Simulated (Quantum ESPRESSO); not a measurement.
# ZrC (Fm-3m): what a setting does to the phonons, part 2 of 7

Which settings are enough for the phonons of ZrC (Fm-3m)?

Quantum ESPRESSO 7.5; DFT LDA, scalar-relativistic, plane waves, PseudoDojo norm-conserving pseudopotentials.

So far. Step 5 (Linear response at Γ): The acoustic modes at Γ come out as far as 0.5 cm⁻¹ from zero, where they should vanish, a small numerical error. The relaxed cell has a = 4.643 Å (conventional setting).

The database entry behind the starting cell differs from later determinations by our own check (an axis about 0.7 % long against later determinations), so it need not match the best structure at ambient conditions.

## (6) Zone-centre analysis

A rigid shift of the crystal must cost nothing, but grids and finite bases break this; the acoustic sum rule is imposed before the matrix is diagonalised again.

Contents of dynmat.in:

```
&INPUT
  fildyn = 'g.dyn'
  asr    = 'simple'
  fileig = 'dynmat.eig'
/
```

Run with:

```
$ dynmat.x -in dynmat.in > dynmat.out
```

The program printed:

```text
[banner, memory and clock lines left out]
Program DYNMAT v.7.5

     Reading Dynamical Matrix from file g.dyn
     ...Force constants read
     ...epsilon and Z* not read (not found on file)
     A direction for q was not specified:TO-LO splitting will be absent

     Polarizability (A^3 units)
     multiply by 1.000000 for Clausius-Mossotti correction
         0.000000    0.000000    0.000000
         0.000000    0.000000    0.000000
         0.000000    0.000000    0.000000

     IR activities are in (D/A)^2/amu units

# mode   [cm-1]    [THz]      IR
    1      0.00    0.0000    0.0000
    2      0.00    0.0000    0.0000
    3      0.00    0.0000    0.0000
    4    448.38   13.4422    0.0000
    5    448.38   13.4422    0.0000
    6    448.38   13.4422    0.0000
```

Wall time 0.59 s (1 thread of Intel Xeon 6975P-C (Granite Rapids), shared host).

Unit eigenvectors of the mass-weighted matrix after the sum rule; no LO-TO term. The modes at Γ (shares of kinetic energy by element, %):

| mode | frequency (cm⁻¹) | symmetry | Zr % | C % |
| --- | --- | --- | --- | --- |
| 1 | 0.0 | acoustic | 88 | 12 |
| 2 | 0.0 | acoustic | 88 | 12 |
| 3 | 0.0 | acoustic | 88 | 12 |
| 4 | 448.4 | T1u | 12 | 88 |
| 5 | 448.4 | T1u | 12 | 88 |
| 6 | 448.4 | T1u | 12 | 88 |

Displacements in mode 5 (448.4 cm⁻¹), the largest set to 1:
```
Zr1  0.00  0.00 -0.13
C2   0.00  0.00  1.00
```

The rule moves no optical mode by more than 0.1 cm⁻¹.

## (7) Self-consistent run for the response, cutoff 29 Ry

Energy, stress and frequencies converge at unlike rates, so the cutoff is scanned on the frequencies themselves.

Contents of scf.in:

```
&CONTROL
  calculation = 'scf'
  prefix      = 'x'
  outdir      = './tmp'
  pseudo_dir  = './pseudo'
  tprnfor     = .true.
  tstress     = .true.
/
&SYSTEM
  ibrav       = 0
  nat         = 2
  ntyp        = 2
  ecutwfc     = 29.0
  occupations = 'smearing'
  smearing    = 'mv'
  degauss     = 0.02
/
&ELECTRONS
  conv_thr         = 1.0d-12
  mixing_beta      = 0.7
  electron_maxstep = 100
/
ATOMIC_SPECIES
 Zr     91.2240  Zr.upf
 C      12.0110  C.upf
CELL_PARAMETERS angstrom
    -2.321724328    0.000000000    2.321724328
     0.000000000    2.321724328    2.321724328
    -2.321724328    2.321724328    0.000000000
ATOMIC_POSITIONS crystal
 Zr     0.500000000   0.500000000   0.500000000
 C      0.000000000   0.000000000   0.000000000
K_POINTS automatic
 16 16 16 0 0 0
```

Run with:

```
$ OMP_NUM_THREADS=1 mpirun -n 4 pw.x -nk 4 -in scf.in > scf.out
```

The program printed:

```text
[banners, grids, parts of the stress and lines that vanish by symmetry left out]
[banner, memory and clock lines left out]
Program PWSCF v.7.5

[...]
kinetic-energy cutoff     =      29.0000  Ry
     charge density cutoff     =     116.0000  Ry
     scf convergence threshold =      1.0E-12
[...]
Exchange-correlation= SLA  PW   NOGX NOGC
                           (   1   4   0   0   0   0   0)
[...]
48 Sym. Ops., with inversion, found
[...]
number of k points=   145  Marzari-Vanderbilt smearing, width (Ry)=  0.0200
[...]
End of self-consistent calculation
[...]
the Fermi energy is    15.4815 ev
!    total energy              =    -113.23180164 Ry
[...]
convergence has been achieved in  14 iterations
[...]
atom    1 type  1   force =    -0.00000000    0.00000000   -0.00000000
     atom    2 type  2   force =    -0.00000000    0.00000000   -0.00000000
     Total force =     0.000000     Total SCF correction =     0.000000
[...]
total   stress  (Ry/bohr**3)                   (kbar)     P=     -675.73
[...]
XML data file, charge density, pseudopotentials, collected wavefunctions
```

Wall time 3.8 s (4 MPI ranks).

## (8) Zone-centre response, cutoff 29 Ry

It starts from a fresh copy of the ground state of step 7.

Contents of ph.in:

```
phonons
&INPUTPH
  prefix       = 'x'
  outdir       = './tmp'
  fildyn       = 's.dyn'
  tr2_ph       = 1.0d-18
  alpha_mix(1) = 0.4
  nmix_ph      = 8
/
0.000000000000 0.000000000000 0.000000000000
```

Run with:

```
$ OMP_NUM_THREADS=1 mpirun -n 4 ph.x -nk 4 -in ph.in > ph.out
```

The program printed:

```text
[banners, grids, parts of the stress and lines that vanish by symmetry left out]
[banner, memory and clock lines left out]
Program PHONON v.7.5

[...]
Exchange-correlation= PW
                           (   1   4   0   0   0   0   0)
[...]
kinetic-energy cut-off    =      29.0000  Ry
     charge density cut-off    =     116.0000  Ry
     convergence threshold     =      1.0E-18
[...]
Exchange-correlation= PW
                           (   1   4   0   0   0   0   0)
[...]
q = (   0.0000000   0.0000000   0.0000000 )
     49 Sym.Ops. (with q -> -q+G )
     G cutoff =  113.1221  (   3527 G-vectors)     FFT grid: ( 24, 24, 24)
     number of k points=   145  Marzari-Vanderbilt smearing, width (Ry)=  0.0200
[...]
Mode symmetry, O_h (m-3m)  point group:
[...]
Representation #   1 modes #   1   2   3
[...]
End of self-consistent calculation
     Convergence has been achieved
     Representation #   2 modes #   4   5   6
[...]
End of self-consistent calculation
     Convergence has been achieved
[...]
q = (    0.000000000   0.000000000   0.000000000 )
[...]
freq (    1) =       0.014796 [THz] =       0.493546 [cm-1]
     freq (    2) =       0.014796 [THz] =       0.493546 [cm-1]
     freq (    3) =       0.014796 [THz] =       0.493546 [cm-1]
     freq (    4) =      13.093967 [THz] =     436.767736 [cm-1]
     freq (    5) =      13.093967 [THz] =     436.767736 [cm-1]
     freq (    6) =      13.093967 [THz] =     436.767736 [cm-1]
[...]
Mode symmetry, O_h (m-3m)  point group:
     freq (   1-   3) =          0.5  [cm-1]   --> T_1u G_15  G_4- I
     freq (   4-   6) =        436.8  [cm-1]   --> T_1u G_15  G_4- I
```

It took 25 s on 4 MPI ranks; 99 s of CPU time.

## (9) Self-consistent run for the response, cutoff 41 Ry

scf.in, as its differences from that of step 7:

```diff
@@ -12,3 +12,3 @@
   ntyp        = 2
-  ecutwfc     = 29.0
+  ecutwfc     = 41.0
   occupations = 'smearing'
```

Run with:

```
$ OMP_NUM_THREADS=1 mpirun -n 4 pw.x -nk 4 -in scf.in > scf.out
```

The program printed:

```text
[banners, grids, parts of the stress and lines that vanish by symmetry left out]
[banner, memory and clock lines left out]
Program PWSCF v.7.5

[...]
kinetic-energy cutoff     =      41.0000  Ry
     charge density cutoff     =     164.0000  Ry
     scf convergence threshold =      1.0E-12
[...]
Exchange-correlation= SLA  PW   NOGX NOGC
                           (   1   4   0   0   0   0   0)
[...]
48 Sym. Ops., with inversion, found
[...]
number of k points=   145  Marzari-Vanderbilt smearing, width (Ry)=  0.0200
[...]
End of self-consistent calculation
[...]
the Fermi energy is    15.3665 ev
!    total energy              =    -113.50465849 Ry
[...]
convergence has been achieved in  22 iterations
[...]
atom    1 type  1   force =     0.00000000    0.00000000    0.00000000
     atom    2 type  2   force =     0.00000000    0.00000000    0.00000000
     Total force =     0.000000     Total SCF correction =     0.000000
[...]
total   stress  (Ry/bohr**3)                   (kbar)     P=     -222.73
[...]
XML data file, charge density, pseudopotentials, collected wavefunctions
```

Elapsed: 5.3 s, on 4 MPI ranks; 21 s of CPU time.

## (10) Zone-centre response, cutoff 41 Ry

It starts from a fresh copy of the ground state of step 9.

ph.in is that of step 8.

Run with:

```
$ OMP_NUM_THREADS=1 mpirun -n 4 ph.x -nk 4 -in ph.in > ph.out
```

The program printed:

```text
[banners, grids, parts of the stress and lines that vanish by symmetry left out]
[banner, memory and clock lines left out]
Program PHONON v.7.5

[...]
Exchange-correlation= PW
                           (   1   4   0   0   0   0   0)
[...]
kinetic-energy cut-off    =      41.0000  Ry
     charge density cut-off    =     164.0000  Ry
     convergence threshold     =      1.0E-18
[...]
Exchange-correlation= PW
                           (   1   4   0   0   0   0   0)
[...]
q = (   0.0000000   0.0000000   0.0000000 )
     49 Sym.Ops. (with q -> -q+G )
     G cutoff =  159.9312  (   5961 G-vectors)     FFT grid: ( 25, 25, 25)
     number of k points=   145  Marzari-Vanderbilt smearing, width (Ry)=  0.0200
[...]
Mode symmetry, O_h (m-3m)  point group:
[...]
Representation #   1 modes #   1   2   3
[...]
End of self-consistent calculation
     Convergence has been achieved
     Representation #   2 modes #   4   5   6
[...]
End of self-consistent calculation
     Convergence has been achieved
[...]
q = (    0.000000000   0.000000000   0.000000000 )
[...]
freq (    1) =       0.017350 [THz] =       0.578748 [cm-1]
     freq (    2) =       0.017350 [THz] =       0.578748 [cm-1]
     freq (    3) =       0.017350 [THz] =       0.578748 [cm-1]
     freq (    4) =      13.376132 [THz] =     446.179736 [cm-1]
     freq (    5) =      13.376132 [THz] =     446.179736 [cm-1]
     freq (    6) =      13.376132 [THz] =     446.179736 [cm-1]
[...]
Mode symmetry, O_h (m-3m)  point group:
     freq (   1-   3) =          0.6  [cm-1]   --> T_1u G_15  G_4- I
     freq (   4-   6) =        446.2  [cm-1]   --> T_1u G_15  G_4- I
```

Run time: 27 s. Hardware: 4 MPI ranks.

## (11) Ground state, cutoff 53 Ry

scf.in, as its differences from that of step 9:

```diff
@@ -12,3 +12,3 @@
   ntyp        = 2
-  ecutwfc     = 41.0
+  ecutwfc     = 53.0
   occupations = 'smearing'
```

Run with:

```
$ OMP_NUM_THREADS=1 mpirun -n 4 pw.x -nk 4 -in scf.in > scf.out
```

The program printed:

```text
[banners, grids, parts of the stress and lines that vanish by symmetry left out]
[banner, memory and clock lines left out]
Program PWSCF v.7.5

[...]
kinetic-energy cutoff     =      53.0000  Ry
     charge density cutoff     =     212.0000  Ry
     scf convergence threshold =      1.0E-12
[...]
Exchange-correlation= SLA  PW   NOGX NOGC
                           (   1   4   0   0   0   0   0)
[...]
48 Sym. Ops., with inversion, found
[...]
number of k points=   145  Marzari-Vanderbilt smearing, width (Ry)=  0.0200
[...]
End of self-consistent calculation
[...]
the Fermi energy is    15.3331 ev
!    total energy              =    -113.56044621 Ry
[...]
convergence has been achieved in  20 iterations
[...]
atom    1 type  1   force =     0.00000000    0.00000000    0.00000000
     atom    2 type  2   force =     0.00000000    0.00000000    0.00000000
     Total force =     0.000000     Total SCF correction =     0.000000
[...]
total   stress  (Ry/bohr**3)                   (kbar)     P=      -49.34
[...]
XML data file, charge density, pseudopotentials, collected wavefunctions
```

It took 8.2 s on 4 MPI ranks.

## (12) Linear response at Γ, cutoff 53 Ry

It starts from a fresh copy of the ground state of step 11.

ph.in is that of step 10.

Run with:

```
$ OMP_NUM_THREADS=1 mpirun -n 4 ph.x -nk 4 -in ph.in > ph.out
```

The program printed:

```text
[banners, grids, parts of the stress and lines that vanish by symmetry left out]
[banner, memory and clock lines left out]
Program PHONON v.7.5

[...]
Exchange-correlation= PW
                           (   1   4   0   0   0   0   0)
[...]
kinetic-energy cut-off    =      53.0000  Ry
     charge density cut-off    =     212.0000  Ry
     convergence threshold     =      1.0E-18
[...]
Exchange-correlation= PW
                           (   1   4   0   0   0   0   0)
[...]
q = (   0.0000000   0.0000000   0.0000000 )
     49 Sym.Ops. (with q -> -q+G )
     G cutoff =  206.7403  (   8801 G-vectors)     FFT grid: ( 30, 30, 30)
     number of k points=   145  Marzari-Vanderbilt smearing, width (Ry)=  0.0200
[...]
Mode symmetry, O_h (m-3m)  point group:
[...]
Representation #   1 modes #   1   2   3
[...]
End of self-consistent calculation
     Convergence has been achieved
     Representation #   2 modes #   4   5   6
[...]
End of self-consistent calculation
     Convergence has been achieved
[...]
q = (    0.000000000   0.000000000   0.000000000 )
[...]
freq (    1) =      -0.007259 [THz] =      -0.242144 [cm-1]
     freq (    2) =      -0.007259 [THz] =      -0.242144 [cm-1]
     freq (    3) =      -0.007259 [THz] =      -0.242144 [cm-1]
     freq (    4) =      13.569761 [THz] =     452.638489 [cm-1]
     freq (    5) =      13.569761 [THz] =     452.638489 [cm-1]
     freq (    6) =      13.569761 [THz] =     452.638489 [cm-1]
[...]
Mode symmetry, O_h (m-3m)  point group:
     freq (   1-   3) =         -0.2  [cm-1]   --> T_1u G_15  G_4- I
     freq (   4-   6) =        452.6  [cm-1]   --> T_1u G_15  G_4- I
```

The job ended after 51 s (4 MPI ranks).

## (13) Ground state, cutoff 66 Ry

scf.in, as its differences from that of step 11:

```diff
@@ -12,3 +12,3 @@
   ntyp        = 2
-  ecutwfc     = 53.0
+  ecutwfc     = 66.0
   occupations = 'smearing'
```

Run with:

```
$ OMP_NUM_THREADS=1 mpirun -n 4 pw.x -nk 4 -in scf.in > scf.out
```

The program printed:

```text
[banners, grids, parts of the stress and lines that vanish by symmetry left out]
[banner, memory and clock lines left out]
Program PWSCF v.7.5

[...]
kinetic-energy cutoff     =      66.0000  Ry
     charge density cutoff     =     264.0000  Ry
     scf convergence threshold =      1.0E-12
[...]
Exchange-correlation= SLA  PW   NOGX NOGC
                           (   1   4   0   0   0   0   0)
[...]
48 Sym. Ops., with inversion, found
[...]
number of k points=   145  Marzari-Vanderbilt smearing, width (Ry)=  0.0200
[...]
End of self-consistent calculation
[...]
the Fermi energy is    15.3242 ev
!    total energy              =    -113.56975388 Ry
[...]
convergence has been achieved in  17 iterations
[...]
atom    1 type  1   force =     0.00000000    0.00000000   -0.00000000
     atom    2 type  2   force =     0.00000000    0.00000000    0.00000000
     Total force =     0.000000     Total SCF correction =     0.000000
[...]
total   stress  (Ry/bohr**3)                   (kbar)     P=       -8.44
[...]
XML data file, charge density, pseudopotentials, collected wavefunctions
```

Wall time 11 s (4 MPI ranks).

## (14) Zone-centre response, cutoff 66 Ry

It starts from a fresh copy of the ground state of step 13.

ph.in is that of step 12.

Run with:

```
$ OMP_NUM_THREADS=1 mpirun -n 4 ph.x -nk 4 -in ph.in > ph.out
```

The program printed:

```text
[banners, grids, parts of the stress and lines that vanish by symmetry left out]
[banner, memory and clock lines left out]
Program PHONON v.7.5

[...]
Exchange-correlation= PW
                           (   1   4   0   0   0   0   0)
[...]
kinetic-energy cut-off    =      66.0000  Ry
     charge density cut-off    =     264.0000  Ry
     convergence threshold     =      1.0E-18
[...]
Exchange-correlation= PW
                           (   1   4   0   0   0   0   0)
[...]
q = (   0.0000000   0.0000000   0.0000000 )
     49 Sym.Ops. (with q -> -q+G )
     G cutoff =  257.4502  (  12051 G-vectors)     FFT grid: ( 36, 36, 36)
     number of k points=   145  Marzari-Vanderbilt smearing, width (Ry)=  0.0200
[...]
Mode symmetry, O_h (m-3m)  point group:
[...]
Representation #   1 modes #   1   2   3
[...]
End of self-consistent calculation
     Convergence has been achieved
     Representation #   2 modes #   4   5   6
[...]
End of self-consistent calculation
     Convergence has been achieved
[...]
q = (    0.000000000   0.000000000   0.000000000 )
[...]
freq (    1) =       0.014707 [THz] =       0.490562 [cm-1]
     freq (    2) =       0.014707 [THz] =       0.490562 [cm-1]
     freq (    3) =       0.014707 [THz] =       0.490562 [cm-1]
     freq (    4) =      13.443840 [THz] =     448.438228 [cm-1]
     freq (    5) =      13.443840 [THz] =     448.438228 [cm-1]
     freq (    6) =      13.443840 [THz] =     448.438228 [cm-1]
[...]
Mode symmetry, O_h (m-3m)  point group:
     freq (   1-   3) =          0.5  [cm-1]   --> T_1u G_15  G_4- I
     freq (   4-   6) =        448.4  [cm-1]   --> T_1u G_15  G_4- I
```

Wall time 84 s (4 MPI ranks).

The highest optical mode lies at 448.4 cm⁻¹, -4.2 from the run before.

## (15) Zone-centre response, cutoff 82 Ry

It starts from a fresh copy of the ground state of step 4.

ph.in is that of step 14.

The program printed:

```text
[banners, grids, parts of the stress and lines that vanish by symmetry left out]
[banner, memory and clock lines left out]
Program PHONON v.7.5

[...]
Exchange-correlation= PW
                           (   1   4   0   0   0   0   0)
[...]
kinetic-energy cut-off    =      82.0000  Ry
     charge density cut-off    =     328.0000  Ry
     convergence threshold     =      1.0E-18
[...]
Exchange-correlation= PW
                           (   1   4   0   0   0   0   0)
[...]
q = (   0.0000000   0.0000000   0.0000000 )
     49 Sym.Ops. (with q -> -q+G )
     G cutoff =  319.8624  (  16865 G-vectors)     FFT grid: ( 36, 36, 36)
     number of k points=   145  Marzari-Vanderbilt smearing, width (Ry)=  0.0200
[...]
Mode symmetry, O_h (m-3m)  point group:
[...]
Representation #   1 modes #   1   2   3
[...]
End of self-consistent calculation
     Convergence has been achieved
     Representation #   2 modes #   4   5   6
[...]
End of self-consistent calculation
     Convergence has been achieved
[...]
q = (    0.000000000   0.000000000   0.000000000 )
[...]
freq (    1) =       0.016098 [THz] =       0.536966 [cm-1]
     freq (    2) =       0.016098 [THz] =       0.536966 [cm-1]
     freq (    3) =       0.016098 [THz] =       0.536966 [cm-1]
     freq (    4) =      13.442349 [THz] =     448.388498 [cm-1]
     freq (    5) =      13.442349 [THz] =     448.388498 [cm-1]
     freq (    6) =      13.442349 [THz] =     448.388498 [cm-1]
[...]
Mode symmetry, O_h (m-3m)  point group:
     freq (   1-   3) =          0.5  [cm-1]   --> T_1u G_15  G_4- I
     freq (   4-   6) =        448.4  [cm-1]   --> T_1u G_15  G_4- I
```

It took 95 s on 4 MPI ranks.

The highest optical mode lies at 448.4 cm⁻¹, -0.1 from the run before.

## (16) Self-consistent run for the response, cutoff 102 Ry

scf.in, as its differences from that of step 13:

```diff
@@ -12,3 +12,3 @@
   ntyp        = 2
-  ecutwfc     = 66.0
+  ecutwfc     = 102.0
   occupations = 'smearing'
```

Run with:

```
$ OMP_NUM_THREADS=1 mpirun -n 4 pw.x -nk 4 -in scf.in > scf.out
```

The program printed:

```text
[banners, grids, parts of the stress and lines that vanish by symmetry left out]
[banner, memory and clock lines left out]
Program PWSCF v.7.5

[...]
kinetic-energy cutoff     =     102.0000  Ry
     charge density cutoff     =     408.0000  Ry
     scf convergence threshold =      1.0E-12
[...]
Exchange-correlation= SLA  PW   NOGX NOGC
                           (   1   4   0   0   0   0   0)
[...]
48 Sym. Ops., with inversion, found
[...]
number of k points=   145  Marzari-Vanderbilt smearing, width (Ry)=  0.0200
[...]
End of self-consistent calculation
[...]
the Fermi energy is    15.3227 ev
!    total energy              =    -113.57112674 Ry
[...]
convergence has been achieved in  15 iterations
[...]
atom    1 type  1   force =     0.00000000    0.00000000    0.00000000
     atom    2 type  2   force =     0.00000000    0.00000000    0.00000000
     Total force =     0.000000     Total SCF correction =     0.000000
[...]
total   stress  (Ry/bohr**3)                   (kbar)     P=        0.13
[...]
XML data file, charge density, pseudopotentials, collected wavefunctions
```

Run time: 17 s. Hardware: 4 MPI ranks; 66 s of CPU time.

## (17) Zone-centre response, cutoff 102 Ry

It starts from a fresh copy of the ground state of step 16.

ph.in is that of step 15.

Run with:

```
$ OMP_NUM_THREADS=1 mpirun -n 4 ph.x -nk 4 -in ph.in > ph.out
```

The program printed:

```text
[banners, grids, parts of the stress and lines that vanish by symmetry left out]
[banner, memory and clock lines left out]
Program PHONON v.7.5

[...]
Exchange-correlation= PW
                           (   1   4   0   0   0   0   0)
[...]
kinetic-energy cut-off    =     102.0000  Ry
     charge density cut-off    =     408.0000  Ry
     convergence threshold     =      1.0E-18
[...]
Exchange-correlation= PW
                           (   1   4   0   0   0   0   0)
[...]
q = (   0.0000000   0.0000000   0.0000000 )
     49 Sym.Ops. (with q -> -q+G )
     G cutoff =  397.8776  (  23505 G-vectors)     FFT grid: ( 40, 40, 40)
     number of k points=   145  Marzari-Vanderbilt smearing, width (Ry)=  0.0200
[...]
Mode symmetry, O_h (m-3m)  point group:
[...]
Representation #   1 modes #   1   2   3
[...]
End of self-consistent calculation
     Convergence has been achieved
     Representation #   2 modes #   4   5   6
[...]
End of self-consistent calculation
     Convergence has been achieved
[...]
q = (    0.000000000   0.000000000   0.000000000 )
[...]
freq (    1) =      -0.023208 [THz] =      -0.774147 [cm-1]
     freq (    2) =      -0.023208 [THz] =      -0.774147 [cm-1]
     freq (    3) =      -0.023208 [THz] =      -0.774147 [cm-1]
     freq (    4) =      13.443296 [THz] =     448.420088 [cm-1]
     freq (    5) =      13.443296 [THz] =     448.420088 [cm-1]
     freq (    6) =      13.443296 [THz] =     448.420088 [cm-1]
[...]
Mode symmetry, O_h (m-3m)  point group:
     freq (   1-   3) =         -0.8  [cm-1]   --> T_1u G_15  G_4- I
     freq (   4-   6) =        448.4  [cm-1]   --> T_1u G_15  G_4- I
```

Elapsed: 2.6 min, on 4 MPI ranks.

The highest optical mode lies at 448.4 cm⁻¹, +0.0 from the run before.

(Part 2 of 7 ends here.)

[Host names and launcher messages were left out of these logs when they were recorded.]

[Logs are printed without paths, hosts, clocks, repeated set-up lines and the standing remarks that a program may print on its own settings, such as how far it seeks lower states.]

[Hosts, paths, dates, database ids (printed as entryN), source tags and the programs' standing remarks are cut or masked in the printed files.]
